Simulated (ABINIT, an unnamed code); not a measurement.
**A GW run on SiC (P6_3mc) in ABINIT, with inputs changed**

Aim: change inputs of a GW run on SiC (P6_3mc) and see what moves.

Calculated with ABINIT 10.8.3; PBE and many-body steps on it, plane waves.

### Step 1. Set-up

It takes space group P6_3mc (No. 186, hexagonal). The conventional cell has a = 3.076 Å, b = 3.076 Å, c = 10.071 Å, α = 90.00°, β = 90.00°, γ = 120.00°. Si has 4 C at 1.88 to 1.89 Å nearest. Nearest to Si lie 4 C at 1.88 to 1.89 Å. C has 4 Si at 1.88 to 1.89 Å nearest. Nearest to C lie 4 Si at 1.88 to 1.89 Å. Farther neighbours are not listed.

The cell and positions are those that the Materials Project relaxed with its own functionals (PBE, PBE+U or r2SCAN), kept fixed.

### Step 2. Screening, 3×3×2 mesh, 142 bands, screening to 141.5 eV

This step: ABINIT 10.8.3; RPA screening on PBE, plane waves, norm-conserving pseudopotentials.

The RPA dielectric matrix is built and inverted for each q.

run.abi reads:

```
acell 3*1.0 Angstrom
rprim 
  3.075694149693 -0.000000000023 0.000000000000
  -1.537847074826 2.663629267917 0.000000000000
  0.000000000000 0.000000000000 10.070646480000
ntypat 2
znucl 14 6
natom 8
typat 1 1 1 1 2 2 2 2
xred 
  0.666666666667 0.333333333333 0.937841980000
  0.333333333333 0.666666666667 0.437841980000
  0.000000000000 0.000000000000 0.687894380000
  0.000000000000 0.000000000000 0.187894380000
  0.666666666667 0.333333333333 0.749802590000
  0.333333333333 0.666666666667 0.249802590000
  0.000000000000 0.000000000000 0.500460050000
  0.000000000000 0.000000000000 0.000460050000
pp_dirpath "pseudos"
pseudos "Si.upf, C.upf"
ecut 37
ngkpt 3 3 2
nshiftk 1
shiftk 0 0 0
kptopt 1
chksymbreak 0
istwfk *1
occopt 1
irdwfk 1
optdriver 3
nband 142
ecuteps 5.2
inclvkb 2
awtr 1
symchi 1
indata_prefix "in"
outdata_prefix "out"
tmpdata_prefix "tmp"
```

Run with:

```sh
$ OMP_NUM_THREADS=1 mpirun -n 4 abinit run.abi > log
```

The program printed:

```text
.Version 10.8.3 of ABINIT. v10.8.2 released Aug 2026.

 Symmetries : space group P6_3 m c (#186); Bravais hP (primitive hexag.)
[... echo of the input left out ...]
== DATASET  1 ==================================================================
-   mpi_nproc: 4, omp_nthreads: 1 (-1 if OMP is not activated)

--- !DatasetInfo
iteration_state: {dtset: 1, }
dimensions: {natom: 8, nkpt: 6, mband: 142, nsppol: 1, nspinor: 1, nspden: 1, mpw: 6030, }
cutoff_energies: {ecut:  37.0, pawecutdg:  -1.0, }
electrons: {nelect:   3.20000000E+01, charge:   0.00000000E+00, occopt:   1.00000000E+00, tsmear:   1.00000000E-02, }

 SCREENING: Calculation of the susceptibility and dielectric matrices

 Based on a program developped by R.W. Godby, V. Olevano, G. Onida, and L. Reining.
 Incorporated in ABINIT by V. Olevano, G.-M. Rignanese, and M. Torrent.
.Using double precision arithmetic ; gwpc =  8

[... cell and pseudopotentials left out ...]
--------------------------------------------------------------------------------

 ==== K-mesh for the wavefunctions ====
 Number of points in the irreducible wedge :     6
[... list of points left out ...]
 Together with 12 symmetry operations and time-reversal symmetry
 yields    18 points in the full Brillouin Zone.

 ==== Q-mesh for the screening function ====
 Number of points in the irreducible wedge :     6
[... list of points left out ...]
 Together with 12 symmetry operations and time-reversal symmetry
 yields    18 points in the full Brillouin Zone.

 setmesh: FFT mesh size selected  =    20x   20x   72
          total number of points  =        28800

 vcoul_init : cutoff-mode = AUXILIARY_FUNCTION
 q-points for optical limit:   1
     1)      0.000010    0.000020    0.000030

- screening: taking advantage of time-reversal symmetry
- Maximum band index for partially occupied states nbvw = 16
- Remaining bands to be divided among processors   nbcw = 126
- Number of bands treated by each node ~31

 Number of electrons calculated from density =   32.0000; Expected =   32.0000
 average of density, n =  0.057475
 r_s =    1.6075
 omega_plasma =   23.1257 [eV]

 calculating chi0 at frequencies [eV] :
  1    0.000000E+00    0.000000E+00
  2    0.000000E+00    2.312571E+01

--------------------------------------------------------------------------------
  q-point number  1        q = ( 0.000000, 0.000000, 0.000000) [r.l.u.]
--------------------------------------------------------------------------------
[... chi0 elements left out ...]
 For q-point:  0.000010 0.000020 0.000030
  dielectric constant =   9.4913
  dielectric constant without local fields =  10.3802

  Average fulfillment of the sum rule on Im[epsilon] for q-point    1 :     82.81  [%]
[... wings left out ...]
  q-point number  2        q = ( 0.333333, 0.000000, 0.000000) [r.l.u.]
--------------------------------------------------------------------------------
[... chi0 elements left out ...]
  Average fulfillment of the sum rule on Im[epsilon] for q-point    2 :     80.90  [%]

 [... 4 further q-points ...]
```

Wall time 38 s (4 MPI ranks of Arm Neoverse V1, shared host); peak memory 1 GiB; 2.5 min of CPU time.

This step gave:

| Item | Value |
| --- | --- |
| ε∞ with local fields, on this mesh, along the program's q direction | 9.491 |
| the same without local fields | 10.38 |
| plasma frequency | 23.13 eV |
| plane waves in the screening matrix | 301 |

Local fields lower ε∞ by 9 %. On a Γ-centred mesh this coarse the value itself is usually too large, while a short band sum pulls it down.

### Step 3. Base

The self-energy is evaluated for the states that the input lists, and the levels follow from it, in one-shot runs by the linearised quasiparticle equation.

This step: G0W0 on PBE, plane waves, norm-conserving pseudopotentials.

run.abi: that of step 2 with these lines changed.

```diff
@@ -29,8 +29,17 @@
 irdwfk 1
-optdriver 3
+optdriver 4
 nband 142
+gwcalctyp 0
+ecutsigx 37
+symsigma 1
+nkptgw 2
+kptgw 
+  0.0000000000 0.0000000000 0.0000000000
+  0.3333333333 0.0000000000 0.0000000000
+bdgw 
+  15 18
+  15 18
 ecuteps 5.2
-inclvkb 2
-awtr 1
-symchi 1
+irdscr 1
+ppmodel 1
 indata_prefix "in"
```

The program printed:

```text
.Version 10.8.3 of ABINIT. v10.8.2 released Aug 2026.

 Symmetries : space group P6_3 m c (#186); Bravais hP (primitive hexag.)
[... echo of the input left out ...]
== DATASET  1 ==================================================================
-   mpi_nproc: 4, omp_nthreads: 1 (-1 if OMP is not activated)

--- !DatasetInfo
iteration_state: {dtset: 1, }
dimensions: {natom: 8, nkpt: 6, mband: 142, nsppol: 1, nspinor: 1, nspden: 1, mpw: 6030, }
cutoff_energies: {ecut:  37.0, pawecutdg:  -1.0, }
electrons: {nelect:   3.20000000E+01, charge:   0.00000000E+00, occopt:   1.00000000E+00, tsmear:   1.00000000E-02, }

 SIGMA: Calculation of the GW corrections

 Based on a program developped by R.W. Godby, V. Olevano, G. Onida, and L. Reining.
 Incorporated in ABINIT by V. Olevano, G.-M. Rignanese, and M. Torrent.
.Using double precision arithmetic ; gwpc =  8

[... cell and pseudopotentials left out ...]
--------------------------------------------------------------------------------

 ==== K-mesh for the wavefunctions ====
 Number of points in the irreducible wedge :     6
[... list of points left out ...]
 Together with 12 symmetry operations and time-reversal symmetry
 yields    18 points in the full Brillouin Zone.

 ==== Q-mesh for screening function ====
 Number of points in the irreducible wedge :     6
[... list of points left out ...]
 Together with 12 symmetry operations and time-reversal symmetry
 yields    18 points in the full Brillouin Zone.

 vcoul_init : cutoff-mode = AUXILIARY_FUNCTION
 q-points for optical limit:   1
     1)      0.000010    0.000020    0.000030
 setmesh: FFT mesh size selected  =    27x   27x  108
          total number of points  =        78732

 Number of electrons calculated from density =   32.0000; Expected =   32.0000
 average of density, n =  0.057475
 r_s =    1.6075
 omega_plasma =   23.1257 [eV]

 === KS Band Gaps ===
  >>>> For spin  1
   Minimum direct gap =   3.8565 [eV], located at k-point      :   0.3333  0.0000  0.0000
   Fundamental gap    =   3.0114 [eV], Top of valence bands at :   0.0000  0.0000  0.0000
                                       Bottom of conduction at :   0.3333  0.0000  0.0000
 SIGMA fundamental parameters:
 PLASMON POLE MODEL  1
 number of plane-waves for SigmaX                 5975
 number of plane-waves for SigmaC and W            301
 number of plane-waves for wavefunctions          5975
 number of bands                                   142
 number of independent spin polarizations            1
 number of spinorial components                      1
 number of k-points in IBZ                           6
 number of q-points in IBZ                           6
 number of symmetry operations                      12
 number of k-points in BZ                           18
 number of q-points in BZ                           18
 number of frequencies for dSigma/dE                 9
 frequency step for dSigma/dE [eV]                0.25
 number of omega for Sigma on real axis              0
 max omega for Sigma on real axis  [eV]           0.00
 zcut for avoiding poles [eV]                     0.10

 EPSILON^-1 parameters (SCR file):
 dimension of the eps^-1 matrix on file            301
 dimension of the eps^-1 matrix used               301
 number of plane-waves for wavefunctions          5975
 number of bands                                   142
 number of q-points in IBZ                           6
 number of frequencies                               2
 number of real frequencies                          1
 number of imag frequencies                          1

 matrix elements of self-energy operator (all in [eV])

 Perturbative Calculation

--- !SelfEnergy_ee
iteration_state: {dtset: 1, }
kpoint     : [   0.000,    0.000,    0.000, ]
spin       : 1
KS_gap     :    5.111
QP_gap     :    5.919
Delta_QP_KS:    0.808
data: !SigmaeeData |
     Band     E0 <VxcDFT>   SigX SigC(E0)      Z dSigC/dE  Sig(E)    E-E0       E
       15   6.937 -15.028 -17.086   2.286   0.805  -0.242 -14.844   0.184   7.122
       16   6.937 -15.028 -17.086   2.286   0.805  -0.242 -14.844   0.184   7.122
       17  12.049 -12.102  -6.533  -4.354   0.816  -0.225 -11.110   0.992  13.041
       18  12.628 -12.011  -6.347  -4.459   0.815  -0.228 -11.030   0.981  13.609

--- !SelfEnergy_ee
iteration_state: {dtset: 1, }
kpoint     : [   0.333,    0.000,    0.000, ]
spin       : 1
KS_gap     :    3.856
QP_gap     :    4.596
Delta_QP_KS:    0.740
data: !SigmaeeData |
     Band     E0 <VxcDFT>   SigX SigC(E0)      Z dSigC/dE  Sig(E)    E-E0       E
       15   5.565 -14.060 -16.006   2.035   0.807  -0.239 -13.988   0.071   5.637
       16   6.092 -14.663 -16.967   2.382   0.804  -0.244 -14.601   0.062   6.154
       17   9.949 -10.768  -5.967  -3.835   0.829  -0.206  -9.967   0.801  10.750
       18  10.185 -10.837  -6.112  -3.752   0.829  -0.206 -10.030   0.807  10.991

== END DATASET(S) ==============================================================
================================================================================

 -outvars: echo values of variables after computation  --------
           etotal      0.0000000000E+00
            nband         142
             nkpt           6
          spgroup         186
 [... the other variables as echoed above ...]

 Calculation completed.
```

Wall time 15 s (4 MPI ranks); peak memory 0.9 GiB; 61 s of CPU time.

Numbers from this step:

* G0W0 gap on the points computed: 3.628 eV
* starting gap on the mesh: 3.011 eV
* k of the valence top: 0, 0, 0
* k of the conduction bottom: 0.3333, 0, 0
* Z at the valence top: 0.805
* Z at the conduction bottom: 0.829
* least direct G0W0 gap on the computed points: 4.596 eV

The gap on the mesh goes from 3.01 eV to 3.63 eV, a correction of +0.62 eV.

(Part 1 of 2 ends here.)

[Paths, hosts, dates, memory and timing lines, banners, echoed tables and standing remarks are left out of the program output.]

[Logs are printed without paths, hosts, clocks, repeated set-up lines and the standing remarks that a program may print on its own settings, such as how far it seeks lower states.]

[Runs of the session that timed out or met a known fault of the program may be left out.]

[Hosts, paths, dates, database ids (printed as entryN), source tags and the programs' standing remarks are cut or masked in the printed files.]

[G0W0 gaps are taken among the corrected bands and points alone; a level outside them can change the order at an edge.]

[Where the unnamed code stands beside ABINIT at settings called matched, ABINIT's density can come from a denser mesh and the files from another edition; pairs whose starting gaps differed by over 0.03 eV were left out, so agreement reads better than it is.]
